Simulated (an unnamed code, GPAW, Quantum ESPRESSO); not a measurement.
# Bands by layer and vacuum level of the (311) face of fcc Al (9-atom slab), part 7 of 7

Wanted: the bands by layer, the work function or ionisation potential, and valence spectra of the (311) face of fcc Al (9-atom slab).

unnamed code, Quantum ESPRESSO 7.5 and GPAW 26.7.0; DFT, LDA, plane-wave PAW, default files, scalar-relativistic (the session's first sound run).

So far, work function, upper face (eV): step 3 (relaxing the atoms, LDA) 4.48; step 4 (bands by layer, LDA) 4.47; step 6 (Quantum ESPRESSO: planar potential) 4.48; step 9 (the same cell in GPAW, LDA, GPAW) 4.47.

## (11) GPAW with atomic orbitals

This step: DFT, LDA, PAW datasets of GPAW, numerical atomic orbitals (LCAO), scalar-relativistic (GPAW 26.7.0).

An atomic-orbital basis pays off in large cells; this run shows what it costs in accuracy.

The input, run.py:

```python
import json
import numpy as np
from ase import Atoms
from ase.parallel import paropen
from gpaw import GPAW, PW, FermiDirac, Mixer, MixerDif, setup_paths

atoms = Atoms(['Al', 'Al', 'Al', 'Al', 'Al', 'Al', 'Al', 'Al', 'Al'],
              cell=[[2.863507, -0.0, 0.0], [-4.29526, 4.748589, 0.0], [0.0, 0.0, 25.768027]],
              scaled_positions=[[0.640218, 0.760145, 0.683902], [0.455842, 0.303895, 0.642601], [0.274565, 0.84971, 0.591703], [0.090909, 0.393939, 0.547384], [0.909091, 0.939394, 0.5], [0.727273, 0.484848, 0.452616], [0.543617, 0.029078, 0.408297], [0.362339, 0.574893, 0.357399], [0.177964, 0.118643, 0.316098]],
              pbc=(True, True, True))
params = dict(mode='lcao',
              xc='LDA',
              kpts={'size': (18, 18, 1), 'gamma': True},
              occupations=FermiDirac(0.05),
              nbands=-11,
              maxiter=200,
              txt='gs.txt',
              basis='dzp',
              h=0.2,
              mixer=Mixer(0.05, 8, 80))
atoms.calc = calc = GPAW(**params)
atoms.get_potential_energy()
ef = calc.get_fermi_level()
nk, ns = len(calc.get_ibz_k_points()), calc.get_number_of_spins()
out = dict(free=atoms.get_potential_energy(force_consistent=True), ef=ef, nel=calc.get_number_of_electrons(), cell=atoms.cell[:], frac=atoms.get_scaled_positions(wrap=False),
           eig=[[calc.get_eigenvalues(k, s) for k in range(nk)] for s in range(ns)], forces=atoms.get_forces(apply_constraint=False))
out['v'] = calc.get_electrostatic_potential().mean(axis=(0, 1))
out['site_potential'] = calc.get_atomic_electrostatic_potentials()
dos = calc.dos(shift_fermi_level=False)
e = ef + np.arange(-30, 12, 0.05)
out['e'], out['dos'] = e - ef, dos.raw_dos(e, width=0.15)
kpts = [[0.5, 0.0, 0.0], [0.464286, 0.0, 0.0], [0.428571, 0.0, 0.0], [0.392857, 0.0, 0.0], ..., [0.45, -0.45, 0.0]]  # list cut here
bands = calc.fixed_density(kpts=kpts, symmetry='off', txt='bands.txt')
out['band_e'] = [[bands.get_eigenvalues(k, s) for k in range(len(kpts))] for s in range(ns)]
bands.write('bands.gpw', mode='all')
with paropen('out.json', 'w') as f:
    json.dump(out, f, default=lambda a: a.tolist())
```

The run is started by

```bash
$ OMP_NUM_THREADS=1 mpirun -n 4 gpaw python run.py > run.log
```

Numbers of over 12 decimals in the logs are rounded to 6 here.

The log of the run:

```text
__  _  _
 | _ |_)|_||  |
 |__||  | ||/\| - 26.7.0

units:  Angstrom and eV
cores:  4
OpenMP: True

Versions:

Paths:

Git-hashes:

OMP_NUM_THREADS: 1

Environment variables:
  GPAW_CPUPY:          False
  GPAW_DEBUG:          False
  GPAW_MPI_BACKEND:    cgpaw
  GPAW_MPI_OPTIONS:    None
  GPAW_NO_C_EXTENSION: False
  GPAW_NO_GPU_MPI:     False
  GPAW_TRACE:          False
  GPAW_USE_GPUS:       False

Input parameters:
  mode=LCAO(),
  basis={'default': 'dzp'},
  h=0.2,
  kpts=MonkhorstPack(size=(18, 18, 1), gamma=True),
  maxiter=200,
  mixer=Pulay(name='pulay', nmaxold=8, beta=0.05, weight=80, sigma=0.015, g_ss=None),
  nbands=-11,
  occupations=Occupations(name='fermi-dirac', width=0.05, fixmagmom=False),
  xc=XC(name='LDA')

             Al

         Al    Al

            All

               Al

            Al   Al

              Al

Atoms  # Å, Bohr magnetons
|   | symbol |         x |        y |         z |    initial magnetic moments |
|---|--------|-----------|----------|-----------|-----------------------------|
| 0 |     Al | -1.431752 | 3.609616 | 17.622805 | ( 0.0000,  0.0000,  0.0000) |
| 1 |     Al | -0.000001 | 1.443072 | 16.558560 | ( 0.0000,  0.0000,  0.0000) |
| 2 |     Al | -2.863507 | 4.034924 | 15.247019 | ( 0.0000,  0.0000,  0.0000) |
[...]
Unit cell  # Å
| periodic |         x |         y |         z |   lengths |     angles |
|----------|-----------|-----------|-----------|-----------|------------|
|      yes |  2.863507 | -0.000000 |  0.000000 |  2.863507 |  90.000000 |
|      yes | -4.295260 |  4.748589 |  0.000000 |  6.402996 |  90.000000 |
|      yes |  0.000000 |  0.000000 | 25.768027 | 25.768027 | 132.130412 |

Number of symmetries: 1
Symmetry operations  # r_c * U_cc + t_c -> r_c
|   | kind |            matrix            |
|---|------|------------------------------|
| 0 |  E   |  1, 0, 0,  0, 1, 0,  0, 0, 1 |

BZ-sampling:
  Number of BZ points: 324
  Number of IBZ points: 164

  Monkhorst-Pack size: [18, 18, 1]
  Monkhorst-Pack shift: [0.027778, 0.027778, 0.0]

K-points  # in reciprocal-cell coordinates
|     |                                coordinates |     weight |
|-----|--------------------------------------------|------------|
|   0 | ( -0.00000000,  -0.00000000,   0.00000000) | 0.00308642 |
|   1 | ( -0.00000000,   0.05555556,   0.00000000) | 0.00617284 |
|   2 | ( -0.00000000,   0.11111111,   0.00000000) | 0.00617284 |
[...]
| ... |                                            |            |
[...]
basis functions: 117
Spin-components: 1 (collinear spins)
Bands:           24
Projectors:      45
Spin-degeneracy: 2
Datatype:        <class 'complex'>

  Storage: CPU
  Wave functions: 7_368_192 bytes (1_842_048 per core)

Parallelization:
  kpt:    4
  domain: 1
  band:   1

Density:
  Valence electrons: 27.0
  Components: 1
  Grid points: [ 12  24 128]
  Charge: 0.0  # |e|

[...]
K-points  # in reciprocal-cell coordinates
|     |                                coordinates |     weight |
|-----|--------------------------------------------|------------|
[...]
|   9 | ( -0.00000000,   0.50000000,   0.00000000) | 0.00308642 |
| ... |                                            |            |
| 163 | (  0.50000000,   0.50000000,   0.00000000) | 0.00308642 |

basis functions: 117
Spin-components: 1 (collinear spins)
Bands:           24
Projectors:      45
Spin-degeneracy: 2
Datatype:        <class 'complex'>

  Storage: CPU
  Wave functions: 7_368_192 bytes (1_842_048 per core)

Parallelization:
  kpt:    4
  domain: 1
  band:   1

Density:
  Valence electrons: 27.0
  Components: 1
  Grid points: [ 12  24 128]
  Charge: 0.0  # |e|

Potential:
  Grid points: [ 12  24 128]

species:
  Al:
    name:    Aluminium
    Z:       13.0
    valence: 3
    core:    10
    charge:  0.0  # [|e|]
    file:    Al.LDA.gz
    compensation charges:
      type: gauss
      rc: 0.34  # [Å]
      lmax: 2
    cutoffs:
      filter: 1.91  # [Å]
      core: 2.36  # [Å]
    projectors
    | kind |    occ | energy [eV] | rcut [Å] |
    |------|--------|-------------|----------|
    |   3s |  2.000 |      -7.830 |    1.085 |
    |   3p |  1.000 |      -2.783 |    1.085 |
    |    s |        |      19.382 |    1.085 |
    |    p |        |      24.428 |    1.085 |
    |    d |        |       0.000 |    1.085 |

    LCAO basis set for Al:
      Name: dzp
      File: Al.dzp.basis.gz
      Number of radial functions: 5
      Number of spherical harmonics: 13
        l=0, rc=7.8750 Bohr: 3s-sz confined orbital
        l=1, rc=10.4219 Bohr: 3p-sz confined orbital
        l=0, rc=4.6094 Bohr: 3s-dz split-valence wave
        l=1, rc=6.2812 Bohr: 3p-dz split-valence wave
        l=2, rc=10.4219 Bohr: d-type Gaussian polarization
      Number of RI-basis functions 0

Reference energy: -59205.791766  # eV

eigensolver:
  <gpaw.new.lcao.eigensolver.LCAOEigensolver object at 0x13c244754b60>
density mixing:
  Pulay-Mixer
  Linear mixing parameters: 0.05
  Old densities: 8
  Fourier metric: weight=80, sigma=0.015

occupation numbers:
  Fermi-Dirac:
    width: 0.0500  # eV

FastPoissonSolver using
    Stencil: 8*3+1=25 point O(h^6) finite-difference Laplacian
    FFT axes: [np.int64(0), np.int64(1), np.int64(2)]
    FST axes: []

xc functional:
  name: None
interpolation: tri-quintic # 5. degree polynomial

convergence criteria:
- Maximum [total energy] change in last 3 cyles: 0.0005 eV / valence electron
- Maximum integral of absolute [dens]ity change: 0.0001 electrons / valence electron
- Maximum integral of absolute [eigenst]ate change: 4e-08 eV^2 / valence electron
maximum number of iterations: 200

SCF iterations
|iter     |      energy | eigst |  dens |
|---------|-------------|-------|-------|
|iter:   1|  -35.104877 |      c|       |
|iter:   2|  -34.893983 |      c| -0.92 |
|iter:   3|  -34.844203 |      c| -0.98 |
|iter:   4|  -34.774830 |      c| -1.02 |
|iter:   5|  -34.758763 |      c| -1.23 |
|iter:   6|  -34.756530 |      c| -1.83 |
|iter:   7|  -34.756203c|      c| -1.93 |
|iter:   8|  -34.752728c|      c| -2.00 |
|iter:   9|  -34.752835c|      c| -2.76 |
|iter:  10|  -34.752636c|      c| -2.88 |
|iter:  11|  -34.752677c|      c| -3.19 |
|iter:  12|  -34.752644c|      c| -3.41 |
```

The run was cut off at its time limit.

## (12) What came out

```
work function : 4.47 eV
```

In words: The Fermi level of the (311) face of fcc Al (9-atom slab) lies 4.47 eV below the vacuum. No level with weight over 0.3 between −3.0 and 3.0 eV at the labelled points has over 36 % of its weight in the top region and under 6 % in the middle, the test used here for a surface state; levels near these limits can still be surface states of a thicker slab. At 21.2 eV the valence spectrum has its highest listed peaks within 10.8 eV at 0.5 eV (Al 3s), 1.6 eV (Al 3s), 2.2 eV (Al 3s), 4.4 eV (Al 3s) and 6.5 eV (Al 3s). At 1486.7 eV the valence spectrum has its highest listed peaks within 12.2 eV at 0.5 eV (Al 3s), 1.6 eV (Al 3s), 2.2 eV (Al 3s), 4.4 eV (Al 3s) and 6.5 eV (Al 3s). The shell named is the one with most of the intensity, cross sections included, not always the one with most states there. In the main run, from 1486.7 eV towards hard X-rays the Al 3s share grows by 11 points, as its cross section falls more slowly with photon energy than those of the shells it gains on. The plane-wave programs agree on the work function, upper face to 0.01 eV. Over the 12 levels in this table, those of QE differ from the unnamed code's by 0.005 eV on average and 0.014 eV at most, matching each to the nearest level within 0.3 eV. Over the 12 levels in this table, those of GPAW differ from the unnamed code's by 0.002 eV on average and 0.004 eV at most, matching each to the nearest level within 0.3 eV. Small or evenly spaced maxima in the DOS and spectra can be ripples of the k-mesh or the slab's few quantum-well levels. The slab's own atoms span 9.5 Å, so bulk bands appear as a few quantum-well levels, and states of the two faces can mix.

[Logs are printed without paths, hosts, clocks, repeated set-up lines and the standing remarks that a program may print on its own settings, such as how far it seeks lower states.]

[Hosts, paths, dates, database ids (printed as entryN), source tags and the programs' standing remarks are cut or masked in the printed files.]

[Maps of the electrostatic potential energy from the unnamed code leave out the sawtooth potential of an applied field or a dipole correction, so their vacuum need not be flat; work functions include it.]
